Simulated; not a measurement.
# Charge state +1 of H_i (4-fold void) in MgH2 (P4_2/mnm)

Wanted: the geometry of H_i (4-fold void) at charge +1 in MgH2 (P4_2/mnm), and the states that it brings. We take a cell of 216 host atoms with 1 H put in.

Main program and level: unnamed code; plane-wave PAW DFT, PBEsol; relaxation and single points of a defect supercell at fixed charge in a uniform background.

## (1) The starting structure

The cell holds 217 atoms: 72 Mg and 145 H. Its edges and angles: a = 16.181 Å, b = 16.181 Å, c = 12.663 Å, α = 54.1°, β = 54.1°, γ = 71.9°. It derives from MgH2 (space group P4_2/mnm). Nearest the centre at fractional (0.458, 0.625, 0.312): H217 at 0.00 Å, H125 at 1.79 Å, H108 at 1.79 Å, H106 at 1.79 Å, H127 at 1.79 Å, Mg121 at 2.36 Å, Mg135 at 2.36 Å, Mg100 at 2.36 Å. The cell carries charge +1.

Screening for the image-charge correction: ε∞ = (4.16, 4.16, 4.21), ε0 = (11.89, 11.89, 8.50), from a response run on this crystal (DFPT, PBEsol) at that run's own cell.

The cell's shortest repeat is 12.7 Å.

## (2) Geometry, PBEsol

Each atom starts 0.05 Å or so off its site in a random direction. Forces are taken at the zone centre alone. The cell holds 1 electron fewer than the neutral one, with a uniform background that keeps it neutral on the whole.

Input file qp1.relax_smeared/input.yaml:

```yaml
crystal:
  lattice:
    - [0.0, 4.47718515, 3.0077407]
    - [4.47718515, 0.0, 3.0077407]
    - [4.47718515, 4.47718515, 0.0]
  atoms:
    - { symbol: Mg, position: [0.25, 0.25, 0.25] }
    - { symbol: Mg, position: [0.75, 0.75, 0.75] }
    - { symbol: Mg, position: [0.0, 0.0, 0.0] }
    - { symbol: Mg, position: [0.5, 0.5, 0.5] }
    - { symbol: H, position: [0.0, 0.0, 0.69554375] }
    - { symbol: H, position: [0.5, 0.5, 0.19554375] }
    - { symbol: H, position: [0.44554375, 0.05445625, 0.75] }
    - { symbol: H, position: [0.94554375, 0.55445625, 0.25] }
    - { symbol: H, position: [0.0, 0.0, 0.30445625] }
    - { symbol: H, position: [0.5, 0.5, 0.80445625] }
    - { symbol: H, position: [0.05445625, 0.44554375, 0.75] }
    - { symbol: H, position: [0.55445625, 0.94554375, 0.25] }
  supercell: [3, 3, 2]
  defects:
    - { interstitial: { symbol: H, position: [0.458333, 0.625, 0.3125] } }
total_charge: 1
basis:
  ecutwfc: 420
  xc_grid: 2
hamiltonian:
  xc: pbesol
kpoints:
  mp_grid: { grid: [1, 1, 1] }
scf:
  occupations: { method: fermi_dirac, width: 0.01 }
  max_iter: 80
output:
  forces: true
  charged_corrections: { epsilon: [4.16, 4.16, 4.21], static_epsilon: [11.89, 11.89, 8.5] }
relax:
  f_tol: 0.01
  max_steps: 80
  random_displacement: { amplitude: 0.05, seed: 7 }
checkpoint:
  write: "../qp1.relax_smeared.run"
  compress: false
  write_wavefunctions: true
  write_every: 100000
```

Started as:

```sh
$ dft run input.yaml --threads 4 --pin off --max-ram 15073MiB --backend cpu --events-out ev --progress --plain --runs-dir out
```

Numbers of over 12 decimals in the logs are rounded to 6 here.

What it wrote:

```text
[... repeated set-up lines and file paths are left out, and long positions are rounded to six places ...]
Engine: dft, aarch64-unknown-linux-gnu
Pseudopotentials: kind: paw
Pseudopotential: Mg, paw, valence charge 10, recommended cutoff 420 eV (normal), Mg.paw
Pseudopotential: H, paw, valence charge 1, recommended cutoff 420 eV (normal), H.paw
Functional definition: PBEsol
  exchange = pbesol_x
  correlation = pbesol_c
Crystal: 217 atoms, lattice volume = 2170.466 Å³
Basis set: ecut = 420 eV, 42383 PW (Γ), exchange–correlation on 240×240×180 points (8 copies of the dense FFT grid, shifted against one another)
Bands: 649, of which v1, the nominal top of the filled ones, is band 432 counted from 1 (431 counted from 0)
Symmetry: 1 space group operations
k-points: 1
Non-local potential: Mg, projectors of the file, l = 0: 3, l = 1: 2, l = 2: 1
Non-local potential: H, projectors of the file, l = 0: 2, l = 1: 1
PAW form: soft (Blöchl's): semilocal exchange-correlation on the pseudo side does not see the compensation charge
PAW frozen core: Mg, regenerated for the run's functional, and the local potential with it (the file was generated under x = pbe(κ = 0.804, μ = 0.219515), c = pbe(β = 0.066725))
PAW one-centre angular grid: Mg, 110 points (default); XC on 64 Gauss nodes
PAW one-centre angular grid: H, 110 points (default); XC on 64 Gauss nodes
Initial density: superposition of atomic densities (neutral atoms scaled as one to the charged cell's electrons: chi_scale 0, normalization atom), corrected by the library's trained network
Initial wavefunctions: pseudopotential atomic-orbital guess
Functional: x = pbesol(κ = 0.804, μ = 0.123457), c = pbesol(β = 0.046)
SCF iter   1: F=—  HF=-139976.119456 eV  |F-HF|=—  |Δ(HF+E_count)|=         —  Δρ=8.80e-3  dr2=2.59e0  ethr=1.77e-3  ⟨swp⟩=6.0  Hψ=2970  notcnv=0  defer=110
preconditioner: auto → Resta (q_TF=auto, 2.340 Å⁻¹)  ε∞=2.9  [insulator: Δε(μ)=2.144 eV  Ē_g=9.909 eV  σ=0.010 eV  W_gap=1.00  n_scr=458 (ndim 8)  ℏωp=13.5 eV  f_vac=0.000  D(μ)=0.00/eV (n_scr^D=0)  ε∞_Penn≈2.9]
SCF iter   2: F=—  HF=-139975.410228 eV  |F-HF|=—  |Δ(HF+E_count)|=   7.09e-1  Δρ=4.09e-3  dr2=4.46e-1  ethr=3.00e-4  ⟨swp⟩=3.0  Hψ=897  notcnv=0  defer=212
SCF iter   3: F=—  HF=-139975.254898 eV  |F-HF|=—  |Δ(HF+E_count)|=   1.55e-1  Δρ=7.08e-4  dr2=1.27e-2  ethr=5.16e-5  ⟨swp⟩=3.0  Hψ=591  notcnv=0  defer=212
SCF iter   4: F=—  HF=-139975.253704 eV  |F-HF|=—  |Δ(HF+E_count)|=   1.19e-3  Δρ=1.74e-4  dr2=5.04e-4  ethr=1.47e-6  ⟨swp⟩=2.0  Hψ=894  notcnv=0  defer=212
SCF iter   5: F=—  HF=-139975.253675 eV  |F-HF|=—  |Δ(HF+E_count)|=   2.89e-5  Δρ=2.35e-5  dr2=1.56e-5  ethr=5.83e-8  ⟨swp⟩=2.0  Hψ=794  notcnv=0  defer=212
SCF iter   6: F=-139975.253678 eV  HF=-139975.253678 eV  |F-HF|=6.87e-8  |Δ(HF+E_count)|=   3.11e-6  Δρ=6.70e-6  dr2=1.30e-6  ethr=2.89e-10  ⟨swp⟩=4.0  Hψ=1661  notcnv=0
SCF 1 converged in 6 iterations: F = -139975.253678 eV  dr2 = 1.30e-6
  greatest PAW one-centre occupation: 1.000 electrons in one spin orbital (limit 2), on the Mg atom at site 111 (counted from 0), in its partial waves of l = 0
relax step   1: F+E_penalty+E_count = -139975.25367797 eV  Δ(F+E_penalty+E_count) = +0.000e0 eV  max|allowed force component| = 1.042e0 eV/Å  Δτ_max = 0.0000 Å  (6 SCF iters, dr2 threshold 2.50e-6 eV, accepted)
[... the SCF cycles and remarks between the steps are left out from here to the last step ...]
relax step   2: F+E_penalty+E_count = -139977.19661130 eV  Δ(F+E_penalty+E_count) = -1.943e0 eV  max|allowed force component| = 4.346e-1 eV/Å  Δτ_max = 0.1949 Å  (5 SCF iters, dr2 threshold 6.78e-5 eV, accepted)
relax step   3: F+E_penalty+E_count = -139977.65198663 eV  Δ(F+E_penalty+E_count) = -4.554e-1 eV  max|allowed force component| = 7.294e-1 eV/Å  Δτ_max = 0.1975 Å  (5 SCF iters, dr2 threshold 1.18e-5 eV, accepted)
relax step   4: F+E_penalty+E_count = -139977.91520379 eV  Δ(F+E_penalty+E_count) = -2.632e-1 eV  max|allowed force component| = 5.044e-1 eV/Å  Δτ_max = 0.1951 Å  (5 SCF iters, dr2 threshold 9.26e-5 eV, accepted)
relax step   5: F+E_penalty+E_count = -139978.02899538 eV  Δ(F+E_penalty+E_count) = -1.138e-1 eV  max|allowed force component| = 1.802e0 eV/Å  Δτ_max = 0.1964 Å  (4 SCF iters, dr2 threshold 1.00e-4 eV, accepted)
relax step   6: F+E_penalty+E_count = -139978.35444935 eV  Δ(F+E_penalty+E_count) = -3.255e-1 eV  max|allowed force component| = 3.726e-1 eV/Å  Δτ_max = 0.1933 Å  (4 SCF iters, dr2 threshold 1.00e-4 eV, accepted)
relax step   7: F+E_penalty+E_count = -139978.52902556 eV  Δ(F+E_penalty+E_count) = -1.746e-1 eV  max|allowed force component| = 4.739e-1 eV/Å  Δτ_max = 0.1977 Å  (5 SCF iters, dr2 threshold 8.68e-6 eV, accepted)
relax step   8: F+E_penalty+E_count = -139978.59329136 eV  Δ(F+E_penalty+E_count) = -6.427e-2 eV  max|allowed force component| = 1.319e-1 eV/Å  Δτ_max = 0.1941 Å  (5 SCF iters, dr2 threshold 1.40e-5 eV, accepted)
relax step   9: F+E_penalty+E_count = -139978.64137957 eV  Δ(F+E_penalty+E_count) = -4.809e-2 eV  max|allowed force component| = 9.434e-2 eV/Å  Δτ_max = 0.2000 Å  (5 SCF iters, dr2 threshold 1.35e-6 eV, accepted)
relax step  10: F+E_penalty+E_count = -139978.66128796 eV  Δ(F+E_penalty+E_count) = -1.991e-2 eV  max|allowed force component| = 2.531e-2 eV/Å  Δτ_max = 0.1845 Å  (5 SCF iters, dr2 threshold 6.89e-7 eV, accepted)
relax step  11: F+E_penalty+E_count = -139978.66267061 eV  Δ(F+E_penalty+E_count) = -1.383e-3 eV  max|allowed force component| = 8.929e-3 eV/Å  Δτ_max = 0.0436 Å  (5 SCF iters, accepted)
SCF iter   1: F=—  HF=-139978.663229 eV  |F-HF|=—  |Δ(HF+E_count)|=         —  Δρ=3.59e-4  dr2=1.59e-3  ethr=1.79e-6  ⟨swp⟩=6.0  Hψ=1517  notcnv=0  defer=135
SCF iter   2: F=—  HF=-139978.662945 eV  |F-HF|=—  |Δ(HF+E_count)|=   2.84e-4  Δρ=1.63e-4  dr2=3.23e-4  ethr=1.84e-7  ⟨swp⟩=2.0  Hψ=821  notcnv=0  defer=136
SCF iter   3: F=—  HF=-139978.662902 eV  |F-HF|=—  |Δ(HF+E_count)|=   4.31e-5  Δρ=1.41e-5  dr2=5.28e-6  ethr=3.74e-8  ⟨swp⟩=3.0  Hψ=558  notcnv=0  defer=136
SCF iter   4: F=—  HF=-139978.662810 eV  |F-HF|=—  |Δ(HF+E_count)|=   9.17e-5  Δρ=2.11e-6  dr2=1.20e-7  ethr=6.11e-10  ⟨swp⟩=3.0  Hψ=792  notcnv=0  defer=136
SCF iter   5: F=-139978.662811 eV  HF=-139978.662811 eV  |F-HF|=1.34e-9  |Δ(HF+E_count)|=   7.24e-8  Δρ=4.69e-7  dr2=6.31e-9  ethr=1.16e-11  ⟨swp⟩=4.0  Hψ=1518  notcnv=0
SCF 12 converged in 5 iterations: F = -139978.662811 eV  dr2 = 6.31e-9
relax step  12: F+E_penalty+E_count = -139978.66281055 eV  Δ(F+E_penalty+E_count) = -1.399e-4 eV  max|allowed force component| = 4.051e-3 eV/Å  Δτ_max = 0.0207 Å  (5 SCF iters, accepted)
NSCF: frozen V_eff on 1 k-points
the band table was solved once a step of the walk had ended and its energy, with any forces and stress, was formed, with the checks that follow a solve (2371 applications of the Hamiltonian). They found nothing against the state; [...]
SCF converged after 5 iterations
Free energy (F): -139978.662811 eV
Harris-Foulkes:  -139978.662811 eV  (|F-HF|=1.34e-9)
Internal energy: -139978.662811 eV  (E = F + TS)
E sigma→0 (E₀):  -139978.662811 eV
Fermi energy:    3.832328 eV
--- Per-component energies (eV) ---
  E_band       = -26847.758465
  E_kinetic    = 7457.475237
  E_local      = -123681.808286  (includes V_loc(G=0)·N_el)
  E_nonlocal   = 7098.512523
  E_hartree    = 44318.666880
  E_xc         = -3366.047322
  E_vxc        = -4374.832352  (∫ρ·V_xc dr)
  E_paw        = -20300.859511  (= ΣΔE_a)
  E_vpaw       = -1984.252646  (= ΣTr[D̂ρ^β])
  E_aug_tail   = -0.185171  (compensation charges beyond the density's cutoff)
  E_ewald      = -51508.655243
  E_core_change = 4.238083  (= ΣΔE_core)
  E_smearing   = -0.000000  (= −TS)
  E_closure    = -0.000000  (closes the sum)
  E_deformation_potential = 10.155171  (in the stress; not in F)
  Σ components = -139978.662811   (vs F -139978.662811, Δ=0.00e0)
--- Forces (eV/Å), atoms counted from 1 ---
  atom   1  Mg     0.00003813     0.00009147     0.00049520
  atom   2  Mg     0.00012727    -0.00067244     0.00104154
  [... 95 atoms left out ...]
  atom  98  Mg    -0.00405138    -0.00029648     0.00081444
  [... 1 atom left out ...]
  atom 100  Mg     0.00122789     0.00011493     0.00148377
  [... 5 atoms left out ...]
  atom 106  H     -0.00047195     0.00055273     0.00104818
  atom 107  H      0.00020242    -0.00009748     0.00020387
  atom 108  H     -0.00093186     0.00112435    -0.00077591
  [... 12 atoms left out ...]
  atom 121  Mg    -0.00012832     0.00058498     0.00042868
  [... 3 atoms left out ...]
  atom 125  H     -0.00001549    -0.00052038     0.00016706
  [... 1 atom left out ...]
  atom 127  H      0.00036157    -0.00094684    -0.00038705
  [... 7 atoms left out ...]
  atom 135  Mg    -0.00109847     0.00066578    -0.00002155
  [... 81 atoms left out ...]
  atom 217  H      0.00223958    -0.00089871     0.00018432
  max |Σ_I F_I| component: 1.80e-5 eV/Å
--- Charged-cell corrections in eV (Makov–Payne, q = +1.000 e, ε = [11.890, 11.890, 8.500]) ---
  F (periodic)     = -139978.662811  (uncorrected; the corrections below are reported, never added to it)
  E_corr1          = +0.148194  (monopole, q²α_M/2ε̄L, of the cell on which ε is isotropic)
  F Makov-Payne    = -139978.514616  (F + E_corr1; no measured alignment; for a localised charge, not one spread in a band: unchecked)
  no potential alignment in this run, which stands beside a crystal: run the host's input off dft write-host-input, and read the two finished runs by dft place-levels (neither reads a slab, a wire or a sheet, whose cell leaves a vacuum)
--- Band table (eV) ---
  k-point 0: bands = ["-71.6943", "-71.6909", "-71.6219", "-71.3893", [... 641 left out ...] "13.1564", "13.1792", "13.1833", "13.1931"]
--- Relaxed structure (12 steps of the walk, 12 accepted, 0 SCFs on fresh bases) ---
  F+E_penalty+E_count = -139978.66281055 eV   max|allowed force component| = 4.051e-3 eV/Å
  atoms:
    - { symbol: Mg, position: [0.081497, 0.082259, 0.128225] }
    - { symbol: Mg, position: [0.249199, 0.249937, 0.379207] }
    [... 95 atoms left out ...]
    - { symbol: Mg, position: [0.592586, 0.593411, 0.383314] }
    [... 1 atom left out ...]
    - { symbol: Mg, position: [0.499826, 0.500557, 0.222922] }
    [... 5 atoms left out ...]
    - { symbol: H, position: [0.520945, 0.480040, 0.395628] }
    - { symbol: H, position: [0.355870, 0.484878, 0.373198] }
    - { symbol: H, position: [0.515562, 0.644587, 0.133609] }
    [... 12 atoms left out ...]
    - { symbol: Mg, position: [0.415947, 0.750612, 0.125069] }
    [... 3 atoms left out ...]
    - { symbol: H, position: [0.334222, 0.665874, 0.348415] }
    [... 1 atom left out ...]
    - { symbol: H, position: [0.483063, 0.680740, 0.374509] }
    [... 7 atoms left out ...]
    - { symbol: Mg, position: [0.331555, 0.668765, 0.500354] }
    [... 81 atoms left out ...]
    - { symbol: H, position: [0.479400, 0.521564, 0.395631] }
```

Wall time 10 min (4 threads of Arm Neoverse N1, shared host); peak memory 4.1 GiB.

The steps of the relaxation:

```csv
step,energy less that of the first step (eV),largest force component (eV/Å)
1,0.0000,1.0418
2,-1.9429,0.4346
3,-2.3983,0.7294
4,-2.6615,0.5044
5,-2.7753,1.8021
6,-3.1008,0.3726
7,-3.2753,0.4739
8,-3.3396,0.1319
9,-3.3877,0.0943
10,-3.4076,0.0253
11,-3.4090,0.0089
12,-3.4091,0.0041
```

The atoms that moved most (Å, from the sites as typed, ahead of the random displacement, the mean shift of all atoms taken out):

```csv
atom,dx,dy,dz,length
H217,-0.647,1.025,-0.744,1.422
H106,-0.329,0.220,0.008,0.396
Mg100,-0.237,-0.247,0.003,0.342
Mg98,0.208,0.197,0.174,0.335
Mg109,0.207,0.197,-0.168,0.332
H102,-0.134,-0.142,0.002,0.196
H197,0.063,0.054,0.176,0.195
H113,0.064,0.054,-0.173,0.192
```

The largest force component ends at 0.0041 eV/Å, within the tolerance of 0.01 eV/Å. The energy fell by 3.41 eV, counted from the randomly displaced start.

Neighbours of H217 at the end:

```csv
atom,distance (Å)
H106,0.789
Mg100,2.228
Mg98,2.347
Mg109,2.354
H127,2.445
H108,2.451
H44,2.453
H107,2.456
```

Among the atoms that came to bonding distance: H106–H217 0.79 Å (from 1.79).

(Continued in part 2 of 2.)

[Logs are printed without paths, hosts, clocks, repeated set-up lines and the standing remarks that a program may print on its own settings, such as how far it seeks lower states.]

[Hosts, paths, dates, database ids (printed as entryN), source tags and the programs' standing remarks are cut or masked in the printed files.]

[A defect's name tells the site on which it was built; relaxed atoms can leave that site.]

[For some hosts the program warned that the k-mesh of the response run may be too coarse for force constants and the static dielectric constant; such warnings are not shown here.]
